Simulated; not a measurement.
# BN (Qingsongite): convergence and level of theory in optics

Settings are changed, step by step, from a base run on BN (Qingsongite).

Main program and level: unnamed code; DFT, PBE, plane-wave PAW, default files, scalar-relativistic, independent-particle optical response without local fields.

This is a report of a sequence of runs, with most program output left out.

In doubt: masses and optical values from hybrid runs of this build are listed as unsure, which bears on optical spectra.

## Step 1: Starting point

It takes space group F-43m (No. 216, cubic). Conventional cell: a = 3.615 Å, b = 3.615 Å, c = 3.615 Å, α = 90.00°, β = 90.00°, γ = 90.00°. N has 4 B at 1.57 Å nearest. B has 4 N at 1.57 Å nearest. Farther neighbours and most contacts between anions are not listed.

As a file:

```cif
data_structure
_symmetry_space_group_name_H-M 'F-43m'
_symmetry_Int_Tables_number 216
_cell_length_a 3.6150
_cell_length_b 3.6150
_cell_length_c 3.6150
_cell_angle_alpha 90.000
_cell_angle_beta 90.000
_cell_angle_gamma 90.000
_cell_volume 47.24
loop_
_atom_site_label
_atom_site_type_symbol
_atom_site_symmetry_multiplicity
_atom_site_Wyckoff_symbol
_atom_site_fract_x
_atom_site_fract_y
_atom_site_fract_z
_atom_site_occupancy
N1 N 4 c 0.25000 0.25000 0.25000 1
B1 B 4 a 0.00000 0.00000 0.00000 1
```

## Step 2: Spectrum

With the density converged, the vertical transitions are summed over the zone.

input.yaml reads:

```yaml
crystal:
  lattice:
    - [0.0, 1.8075, 1.8075]
    - [1.8075, 0.0, 1.8075]
    - [1.8075, 1.8075, 0.0]
  atoms:
    - { symbol: "N", position: [0.75, 0.75, 0.75] }
    - { symbol: B, position: [0.0, 0.0, 0.0] }
kpoints:
  mp_grid: { grid: [11, 11, 11] }
scf:
  occupations: { method: fixed }
hamiltonian:
  xc: pbe
  pseudopotentials: { kind: paw }
output:
  optics:
    e_range: [0, 20]
    de: 0.05
    sigma: 0.1
    nscf_kmesh: { grid: [12, 12, 12] }
    bands: { spectra_wanted_up_to: 20 }
```

The run is started by

```bash
dft run input.yaml --threads 4 --pin off --max-ram 8192MiB --backend cpu --events-out ev --progress --plain --runs-dir out
```

Elapsed: 1.9 s, on 4 threads of AMD EPYC 9R14 (Zen 4), shared host; peak memory 0.61 GiB; 6.2 s of CPU time.

This step gave:

| Property | Result |
| --- | --- |
| electronic dielectric constant ε∞, mean over x, y and z (by symmetry where fewer were run) | 4.707 |
| absorption onset, first axis (α over 10⁴ cm⁻¹, or the direct gap if that lies higher) | 8.831 eV |
| main peak of Im epsilon, first axis | 12.01 eV |
| least direct gap on the mesh | 8.831 eV |
| bands summed | 13 |
| spectra valid up to | 28.02 eV |
| program's estimate of the k-sum error in Im epsilon | 0.11 % |
| electrons in the f-sum | 6.583 |

Im ε, any direction against photon energy; read off at these points:

```csv
photon energy (eV),"Im ε, any direction"
8.5,0
9.0,1.78
9.5,4.49
10.0,8.06
10.5,8.53
11.0,10.1
11.5,13.2
12.0,18.2
12.5,12.2
13.0,8.55
13.5,6.67
14.0,5.47
14.5,7.14
15.0,5.74
15.5,4.70
16.0,3.86
16.5,3.24
17.0,2.70
17.5,2.39
18.0,1.93
18.5,1.63
19.0,1.39
19.5,1.19
20.0,1.03
```

The Im ε, any direction has its highest peak at 12 eV. 

## Step 3: Base functional on a coarse mesh, 11×11×11

A hybrid is affordable only on a coarse mesh and without interpolation, so the base functional is run as a yardstick in that way too.

input.yaml, the sections that differ from step 2:

```yaml
kpoints:
  mp_grid: { grid: [8, 8, 8] }
scf:
  occupations: { method: fixed }
  n_extra_bands: 12
output:
  optics:
    e_range: [0, 12]
    de: 0.05
    sigma: 0.2
    nscf_kmesh: { grid: [11, 11, 11] }
    kdotp_interpolation: "off"
    bands: scf
# crystal, hamiltonian: as in step 2
```

It took 0.75 s on 4 threads; peak memory 0.39 GiB.

Read-outs, printed or worked out from the files:

* electronic dielectric constant ε∞, mean over x, y and z (by symmetry where fewer were run): 4.688
* bands summed: 16
* spectra valid up to: 43.56 eV
* electrons in the f-sum: 6.899

The sum runs over mesh points 0.27 Å⁻¹ apart with no interpolation, so peaks are partly noise of the mesh and static values carry its error.

The runs together. Table of Im ε by photon energy; read off at these points:

```csv
photon energy (eV),base run,"base functional on a coarse mesh, 11×11×11"
8.0,0,0
9.0,1.78,1.26
10.0,8.06,6.30
11.0,10.1,11.1
11.8,16.1,18.1
12.0,18.2,16.1
13.0,8.55,-
14.0,5.47,-
14.6,6.99,-
15.0,5.74,-
16.0,3.86,-
17.0,2.70,-
18.0,1.93,-
19.0,1.39,-
20.0,1.03,-
```

ε∞ goes from 4.71 to 4.69 and the least direct gap stays at 8.83 eV, in 40 % of the base run's time. The lines are 0.2 eV wide here and 0.1 eV there, which moves peaks by itself. This run lacks the estimate for the higher bands; the summed bands alone gave 4.67 in the other.

## Step 4: Hybrid HSE06

With a share of exact exchange the empty bands move up; the electron-hole attraction is still left out at this level.

This step: DFT, HSE06, plane-wave PAW, default files, scalar-relativistic, independent-particle optical response without local fields.

input.yaml: that of step 3 with these lines changed.

```diff
@@ -14,3 +14,3 @@
 hamiltonian:
-  xc: pbe
+  xc: hse06
   pseudopotentials: { kind: paw }
@@ -22,3 +22,2 @@
     nscf_kmesh: { grid: [11, 11, 11] }
-    kdotp_interpolation: "off"
     bands: scf
```

It took 3.1 min on 4 threads; peak memory 0.82 GiB; 12 min of CPU time.

Read-outs, printed or worked out from the files:

* electronic dielectric constant ε∞, mean over x, y and z (by symmetry where fewer were run): 4.106
* least direct gap on the mesh: 10.57 eV
* spectra valid up to: 28.44 eV
* electrons in the f-sum: 7.680

The sum runs over mesh points 0.27 Å⁻¹ apart with no interpolation, so peaks are partly noise of the mesh and static values carry its error.

The runs together. The Im ε by photon energy; read off at these points:

```csv
photon energy (eV),yardstick,hybrid HSE06
8.00,0,0
8.50,0.0294,0
9.00,1.26,0
9.50,5.37,0
10.00,6.30,1.3e-4
10.50,9.16,0.456
11.00,11.1,3.14
11.50,11.9,5.90
11.85,18.3,5.73
12.00,16.1,6.70
```

Against “base functional on a coarse mesh, 11×11×11”: ε∞ goes from 4.69 to 4.11 and the least direct gap goes from 8.83 to 10.6 eV, at 248 times that run's time.

## Step 5: Functional LDA

The cell stays as it is, so only the potential changes with the functional.

This step: DFT, LDA, plane-wave PAW, default files, scalar-relativistic, independent-particle optical response without local fields.

input.yaml reads:

```yaml
crystal:
  lattice:
    - [0.0, 1.8075, 1.8075]
    - [1.8075, 0.0, 1.8075]
    - [1.8075, 1.8075, 0.0]
  atoms:
    - { symbol: "N", position: [0.75, 0.75, 0.75] }
    - { symbol: B, position: [0.0, 0.0, 0.0] }
kpoints:
  mp_grid: { grid: [11, 11, 11] }
scf:
  occupations: { method: fixed }
hamiltonian:
  xc: lda
  pseudopotentials: { kind: paw }
output:
  optics:
    e_range: [0, 20]
    de: 0.05
    sigma: 0.1
    nscf_kmesh: { grid: [12, 12, 12] }
    bands: { spectra_wanted_up_to: 20 }
```

Wall time 1.8 s (4 threads); peak memory 0.61 GiB; 5.9 s of CPU time.

Read-outs, printed or worked out from the files:

- electronic dielectric constant ε∞, mean over x, y and z (by symmetry where fewer were run): 4.752
- absorption onset, first axis (α over 10⁴ cm⁻¹, or the direct gap if that lies higher): 8.697 eV
- main peak of Im epsilon, first axis: 11.88 eV
- least direct gap on the mesh: 8.697 eV
- bands summed: 13
- spectra valid up to: 27.78 eV
- electrons in the f-sum: 6.573

The runs together. The Im ε by photon energy; read off at these points:

```csv
photon energy (eV),base run,functional LDA
8.0,0,0
9.0,1.78,2.23
10.0,8.06,8.03
11.0,10.1,10.6
12.0,18.2,17.5
13.0,8.55,8.18
14.0,5.47,5.38
14.6,6.99,6.77
15.0,5.74,5.63
16.0,3.86,3.76
17.0,2.70,2.68
18.0,1.93,1.88
19.0,1.39,1.36
20.0,1.03,1.01
```

ε∞ goes from 4.71 to 4.75, the least direct gap goes from 8.83 to 8.70 eV, the onset goes from 8.83 to 8.70 eV and the main peak goes from 12.0 to 11.9 eV, at about the same cost.

## Step 6: Functional r2SCAN

r2SCAN is a meta-GGA; through the kinetic-energy density it tends to open gaps somewhat over a GGA.

This step: DFT, r2SCAN, plane-wave PAW, default files, scalar-relativistic, independent-particle optical response without local fields.

input.yaml: that of step 5 with these lines changed.

```diff
@@ -13,3 +13,3 @@
 hamiltonian:
-  xc: lda
+  xc: r2scan
   pseudopotentials: { kind: paw }
```

It took 2.3 s on 4 threads; peak memory 0.64 GiB.

Numbers from this step:

* electronic dielectric constant ε∞, mean over x, y and z (by symmetry where fewer were run): 4.422
* absorption onset, first axis (α over 10⁴ cm⁻¹, or the direct gap if that lies higher): 9.565 eV
* main peak of Im epsilon, first axis: 12.81 eV
* least direct gap on the mesh: 9.565 eV
* spectra valid up to: 29.49 eV
* electrons in the f-sum: 6.903

The runs together. Im ε against photon energy; read off at these points:

```csv
photon energy (eV),base run,functional r2SCAN
8.0,0,0
9.0,1.78,0
10.0,8.06,2.52
11.0,10.1,7.63
12.0,18.2,10.8
12.8,9.78,17.6
13.0,8.55,16.5
14.0,5.47,7.45
14.6,6.99,5.76
15.0,5.74,5.89
16.0,3.86,5.26
17.0,2.70,3.64
18.0,1.93,2.58
19.0,1.39,1.89
20.0,1.03,1.38
```

ε∞ goes from 4.71 to 4.42, the least direct gap goes from 8.83 to 9.56 eV, the onset goes from 8.83 to 9.56 eV and the main peak goes from 12.0 to 12.8 eV, at about the same cost.

## Step 7: Static response with local fields, r2SCAN

Perturbation theory gives the static response with local fields and the functional's kernel, and it needs no empty bands.

This step: DFT, r2SCAN, plane-wave PAW, default files, scalar-relativistic, static field response by perturbation theory with local fields.

input.yaml, the sections that differ from step 6:

```yaml
dielectric: {}
# crystal, kpoints, scf, hamiltonian: as in step 6
# output: removed
```

It took 2.2 s on 4 threads; peak memory 0.56 GiB.

Numbers from this step:

* electronic dielectric constant ε∞, mean over x, y and z (by symmetry where fewer were run): 4.458

ε∞ with local fields:

```
4.46 0.00 0.00
0.00 4.46 0.00
0.00 0.00 4.46
```

Diagonal elements. Born, by row:

```csv
atom,Z*xx (e),Z*yy (e),Z*zz (e)
N1,-1.985,-1.985,-1.985
B2,1.985,1.985,1.985
```

The ε∞ with local fields is isotropic, 4.46.

## Step 8: The ladder

Missteps, static runs and runs along another axis are left out of this table.

Times are for 4 threads of AMD EPYC 9R14 (Zen 4), shared host. Results by setting:

```csv
no.,run,"electronic dielectric constant ε∞, mean over x, y and z (by symmetry where fewer were run)",least direct gap on the mesh (eV),time,memory (GiB)
1,spectrum,4.707,8.831,1.9 s,0.61
2,"base functional on a coarse mesh, 11×11×11 (k not converged)",4.688,8.831,0.75 s,0.39
3,hybrid HSE06 (k not converged),4.106,10.57,3.1 min,0.82
4,functional LDA,4.752,8.697,1.8 s,0.61
5,functional r2SCAN,4.422,9.565,2.3 s,0.64
```

## Step 9: Results

```
electronic dielectric constant ε∞, mean over x, y and z (by symmetry where fewer were run) (independent particles)                     : 4.71
absorption onset, first axis (α over 10⁴ cm⁻¹, or the direct gap if that lies higher)                                                  : 8.83 eV
main peak of Im epsilon, first axis                                                                                                    : 12.0 eV
electronic dielectric constant ε∞, mean over x, y and z (by symmetry where fewer were run) (static response with local fields, r2SCAN) : 4.46
```

ε∞ moves most in “hybrid HSE06, against base functional on a coarse mesh, 11×11×11” (-12 %) and “functional r2SCAN” (-6 %). It changes by under 1 % in “functional LDA”. Lines 0.1 eV wide carry a tail of absorption under the direct gap, past the threshold already at 8.72 eV. Across the runs of step 8 the electronic dielectric constant ε∞, mean over x, y and z (by symmetry where fewer were run) runs from 4.11 (hybrid HSE06 (k not converged)) to 4.75 (functional LDA), while the wall time spans a factor of 248. In the base spectrum excitons and phonon-assisted transitions are missing, and so are local fields; PBE gaps are as a rule too small, which pulls the onset down and ε∞ up. In the base run ε includes the program's bounded estimate of what the bands above those summed add.

[Logs are printed without paths, hosts, clocks, repeated set-up lines and the standing remarks that a program may print on its own settings, such as how far it seeks lower states.]

[Hosts, paths, dates, database ids (printed as entryN), source tags and the programs' standing remarks are cut or masked in the printed files.]
